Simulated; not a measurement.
# V_I in CaI2 (P-3m1), charge 0, part 2 of 2

How does the lattice of CaI2 (P-3m1) respond to V_I at charge 0, and which states lie at the filling edge? The model is a cell of 54 host atoms with 1 I taken out.

Plane-wave PAW DFT, PBEsol and PBEsol with spin-orbit coupling; relaxation and single points of a defect supercell.

So far. Step 3 (Levels and charges at this geometry): Under PBEsol at one point at (¼, ¼, ¼), the highest filled state is spin up, spread over 5 of 53 atoms, and the lowest empty one, 1.02 eV above it, is spin up, spread over 33 of 53 atoms.

## 4. Levels and charges at this geometry, PBEsol with spin-orbit coupling

Spin–orbit coupling can split band edges and defect states; the structure is kept. This run also reports how far each state near the gap is spread.

Input file q0_M1.soc/input.yaml:

```yaml
crystal:
  lattice:
    - [13.27952915, 8.0e-08, 0.0]
    - [-6.63976465, 11.50040955, 0.0]
    - [0.0, 0.0, 14.28858434]
  atoms:
    - { symbol: Ca, position: [0.000159, 0.000143, -0.0001] }
    - { symbol: I, position: [0.111389, 0.222432, 0.122846] }
    - { symbol: I, position: [0.227106, 0.115303, 0.376447] }
    - { symbol: Ca, position: [0.000335, 0.000394, 0.497289] }
    - { symbol: I, position: [0.113501, 0.22339, 0.619278] }
    - { symbol: I, position: [0.222599, 0.111036, 0.87684] }
    - { symbol: Ca, position: [8.7e-05, 0.333058, -0.000837] }
    - { symbol: I, position: [0.111027, 0.5546, 0.123424] }
    - { symbol: I, position: [0.226717, 0.445185, 0.37671] }
    - { symbol: Ca, position: [0.000269, 0.33362, 0.497849] }
    - { symbol: I, position: [0.110886, 0.554548, 0.622444] }
    - { symbol: I, position: [0.223065, 0.444585, 0.876887] }
    - { symbol: Ca, position: [0.000109, 0.666405, 0.000903] }
    - { symbol: I, position: [0.11128, 0.88921, 0.123443] }
    - { symbol: I, position: [0.222393, 0.777675, 0.376947] }
    - { symbol: Ca, position: [0.00046, 0.667223, 0.500428] }
    - { symbol: I, position: [0.110678, 0.890075, 0.622269] }
    - { symbol: I, position: [0.222168, 0.777445, 0.877463] }
    - { symbol: Ca, position: [0.333561, 2.6e-05, 0.00013] }
    - { symbol: I, position: [0.445157, 0.222427, 0.123456] }
    - { symbol: I, position: [0.555569, 0.11518, 0.377276] }
    - { symbol: Ca, position: [0.333333, -4.4e-05, 0.500004] }
    - { symbol: I, position: [0.443264, 0.219844, 0.62624], spin: 0.043, spin_axis: [0, 0, 1] }
    - { symbol: I, position: [0.555696, 0.111082, 0.876898] }
    - { symbol: Ca, position: [0.333957, 0.333198, 1.0e-06] }
    - { symbol: I, position: [0.445353, 0.555241, 0.123233] }
    - { symbol: Ca, position: [0.341687, 0.337651, 0.501412], spin: 0.265, spin_axis: [0, 0, 1] }
    - { symbol: I, position: [0.443989, 0.557161, 0.626241], spin: 0.044, spin_axis: [0, 0, 1] }
    - { symbol: I, position: [0.555861, 0.444215, 0.876403] }
    - { symbol: Ca, position: [0.333431, 0.666351, 0.00051] }
    - { symbol: I, position: [0.444377, 0.888862, 0.123594] }
    - { symbol: I, position: [0.555304, 0.774139, 0.376881] }
    - { symbol: Ca, position: [0.3336, 0.666603, 0.500363] }
    - { symbol: I, position: [0.445356, 0.889269, 0.622524] }
    - { symbol: I, position: [0.555354, 0.777833, 0.877037] }
    - { symbol: Ca, position: [0.666645, 0.00011, 0.000419] }
    - { symbol: I, position: [0.77835, 0.222532, 0.12314] }
    - { symbol: I, position: [0.888575, 0.111356, 0.374592] }
    - { symbol: Ca, position: [0.666752, 8.8e-05, 0.498471] }
    - { symbol: I, position: [0.777489, 0.223558, 0.62007] }
    - { symbol: I, position: [0.888566, 0.110576, 0.876519] }
    - { symbol: Ca, position: [0.667108, 0.333356, -0.000201] }
    - { symbol: I, position: [0.777106, 0.555219, 0.123435] }
    - { symbol: I, position: [0.885414, 0.445356, 0.37709] }
    - { symbol: Ca, position: [0.663348, 0.337739, 0.501963], spin: 0.265, spin_axis: [0, 0, 1] }
    - { symbol: I, position: [0.780685, 0.55777, 0.626512], spin: 0.044, spin_axis: [0, 0, 1] }
    - { symbol: I, position: [0.889192, 0.444989, 0.87676] }
    - { symbol: Ca, position: [0.666967, 0.666724, -0.000721] }
    - { symbol: I, position: [0.777976, 0.888677, 0.122978] }
    - { symbol: I, position: [0.88557, 0.773727, 0.376436] }
    - { symbol: Ca, position: [0.663337, 0.659498, 0.501253], spin: 0.265, spin_axis: [0, 0, 1] }
    - { symbol: I, position: [0.777472, 0.887258, 0.619591] }
    - { symbol: I, position: [0.889596, 0.777529, 0.876941] }
  host:
    repeats: [3, 3, 2]
    atoms:
      - { symbol: Ca, position: [0.0, 0.0, 0.0] }
      - { symbol: I, position: [0.333333, 0.666667, 0.24712] }
      - { symbol: I, position: [0.666667, 0.333333, 0.75288] }
basis:
  ecutwfc: 420
  xc_grid: 2
hamiltonian:
  xc: pbesol
  pseudopotentials: { kind: paw_fr, paw: { folder: soft_1 }, xc_functional: pbe }
kpoints:
  mp_grid: { grid: [1, 1, 1], shift: [0.25, 0.25, 0.25] }
magnetization:
  noncollinear: true
  spin_orbit: true
scf:
  occupations: { method: fixed }
  max_iter: 60
output:
  forces: true
  charged_corrections:
    epsilon: [3.92, 3.92, 3.49]
    static_epsilon: [6.75, 6.75, 4.08]
    defect_position: [0.555556, 0.444444, 0.37644]
  eigenvalues: true
  eigenstates: { localisation: true }
  populations: true
  write_density: true
  write_potential: true
  volumetric_format: npy
checkpoint:
  write: "../q0_M1.soc.run"
  compress: false
  write_wavefunctions: false
  write_every: 100000
```

The run is started by

```
$ dft run input.yaml --threads 5 --pin off --max-ram 65945MiB --backend cuda --events-out ev --progress --plain --runs-dir out
```

The job ended after 38 s (1 × NVIDIA H100 80GB HBM3 with 5 threads of AMD EPYC 7R13 (Zen 3), shared host; peak memory 12 GiB; 2.2 min of CPU time).

Under PBEsol with spin-orbit coupling at one point at (¼, ¼, ¼) the largest force component on this structure is 0.07 eV/Å.

Under PBEsol with spin-orbit coupling at one point at (¼, ¼, ¼), the highest filled state is spread over 5 of 53 atoms, and the lowest empty one, 1.02 eV above it, is spread over 31 of 53 atoms.

Valence density in the ab plane at fractional z = 0.376, through the centre, with atoms of I within 0.45 Å of it. It is the smooth field of the valence electrons, not physical close to the nuclei.

Values in units of 1e0 e/Å³, 13 rows by 16 columns, each cell a mean:
```
0.0 0.0 0.1 0.1 0.1 0.0 0.0 0.1 0.1 0.0 0.0 0.0 0.1 0.1 0.1 0.1
0.1 0.0 0.1 0.3 0.5 0.2 0.0 0.0 0.2 0.5 0.3 0.1 0.0 0.1 0.4 0.4
0.1 0.1 0.8 7.7 4.1 0.3 0.0 0.3 4.6 6.8 0.5 0.1 0.1 2.4 8.2 1.3
0.0 0.2 1.3 4.3 0.7 0.1 0.1 0.6 4.4 2.1 0.1 0.1 0.3 3.2 3.5 0.3
0.0 0.1 0.2 0.1 0.1 0.0 0.1 0.2 0.2 0.1 0.0 0.0 0.1 0.2 0.1 0.0
0.1 0.0 0.0 0.1 0.2 0.1 0.0 0.0 0.0 0.0 0.0 0.0 0.0 0.1 0.2 0.2
0.1 0.0 0.3 3.7 3.6 0.3 0.0 0.0 0.0 0.0 0.0 0.0 0.1 1.1 5.4 1.2
0.1 0.1 1.3 7.8 2.4 0.1 0.0 0.0 0.0 0.0 0.0 0.0 0.3 4.3 6.4 0.5
0.0 0.1 0.3 0.3 0.1 0.0 0.0 0.0 0.0 0.0 0.0 0.0 0.2 0.4 0.2 0.1
0.1 0.0 0.0 0.1 0.1 0.1 0.0 0.0 0.0 0.1 0.1 0.0 0.0 0.0 0.1 0.1
0.1 0.0 0.1 1.4 2.0 0.3 0.0 0.1 0.8 2.4 0.5 0.1 0.0 0.3 1.9 0.9
0.1 0.1 1.1 9.4 4.1 0.2 0.1 0.5 7.3 6.7 0.4 0.1 0.2 3.8 9.7 1.2
0.0 0.1 0.6 1.1 0.2 0.0 0.1 0.4 1.1 0.4 0.1 0.1 0.3 1.1 0.9 0.1
```
Columns run along a (13.3 Å), rows up along b (13.3 Å). Atoms in or near the plane, at fractional coordinates: I at (0.23, 0.12), I at (0.23, 0.45), I at (0.22, 0.78), I at (0.56, 0.12), I at (0.56, 0.77), I at (0.89, 0.11), I at (0.89, 0.45), I at (0.89, 0.77).

From the caveats of place-levels on the PBEsol with spin-orbit coupling run of this state at one point at (¼, ¼, ¼), each cut to its opening words:

- charge 0 (1 μB): its displacements don't fall off away from the defect: farther atoms stand 0.012 Å off the host's places

## 5. What came out

| Quantity | Value |
| --- | --- |
| charge | 0 |
| energy gained in the first finished relaxation of this state as set up | 0.24 eV, from the randomly displaced start |
| largest displacement from the ideal sites (PBEsol) | 0.10 Å |
| atoms nearest to the centre (PBEsol) | Ca 3.04, Ca 3.05, Ca 3.05, I 4.37, I 4.37, I 4.37, I 4.37, I 4.38, I 4.38, I 4.40, I 4.41, I 4.41, I 4.42, I 4.42 Å |
| highest filled state at the first k-point (PBEsol, one point at (¼, ¼, ¼)) | spin up, spread over 5 of 53 atoms |
| lowest empty state at the first k-point (PBEsol, one point at (¼, ¼, ¼)) | 1.02 eV above it, spin up, spread over 33 of 53 atoms |
| largest moment in an atom's sphere (PBEsol, one point at (¼, ¼, ¼)) | 0.07 μB on Ca45, 3.0 Å from the centre; 2 others come within a tenth of that |
| largest contact hyperfine coupling (PBEsol, one point at (¼, ¼, ¼)) | 56 MHz (127I, I46) |
| highest filled state at the first k-point (PBEsol with spin-orbit coupling, one point at (¼, ¼, ¼)) | spread over 5 of 53 atoms |
| lowest empty state at the first k-point (PBEsol with spin-orbit coupling, one point at (¼, ¼, ¼)) | 1.02 eV above it, spread over 31 of 53 atoms |

At charge 0 the cell relaxes by 0.24 eV from its start (a figure that depends in part on that start) in its first finished relaxation; after the last one (PBEsol) atoms stand up to 0.10 Å from the ideal sites; at the first k-point (PBEsol, one point at (¼, ¼, ¼)) the highest filled state is spread over 5 of 53 atoms and the lowest empty one lies 1.02 eV above it. place-levels (PBEsol with spin-orbit coupling) holds charge 0 at 1 μB, and puts (+1/0) at 2.28 eV and (0/−1) at 3.27 eV (with band filling) above the valence top, with a gap of 3.20 eV. The energy fell by 0.239 eV from the randomly displaced start; against the sites as typed, Ca45 ends farthest off, by 0.10 Å, once the mean shift is taken out. What this leaves open (PBEsol results): one k-point off the zone centre stands for the whole zone; PBEsol makes the gap too small and tends to spread out bound carriers; spin–orbit coupling, which can matter with heavy atoms, is left out.

[Logs are printed without paths, hosts, clocks, repeated set-up lines and the standing remarks that a program may print on its own settings, such as how far it seeks lower states.]

[Hosts, paths, dates, database ids (printed as entryN), source tags and the programs' standing remarks are cut or masked in the printed files.]

[A defect's name tells the site on which it was built; relaxed atoms can leave that site.]

[For some hosts the program warned that the k-mesh of the response run may be too coarse for force constants and the static dielectric constant; such warnings are not shown here.]
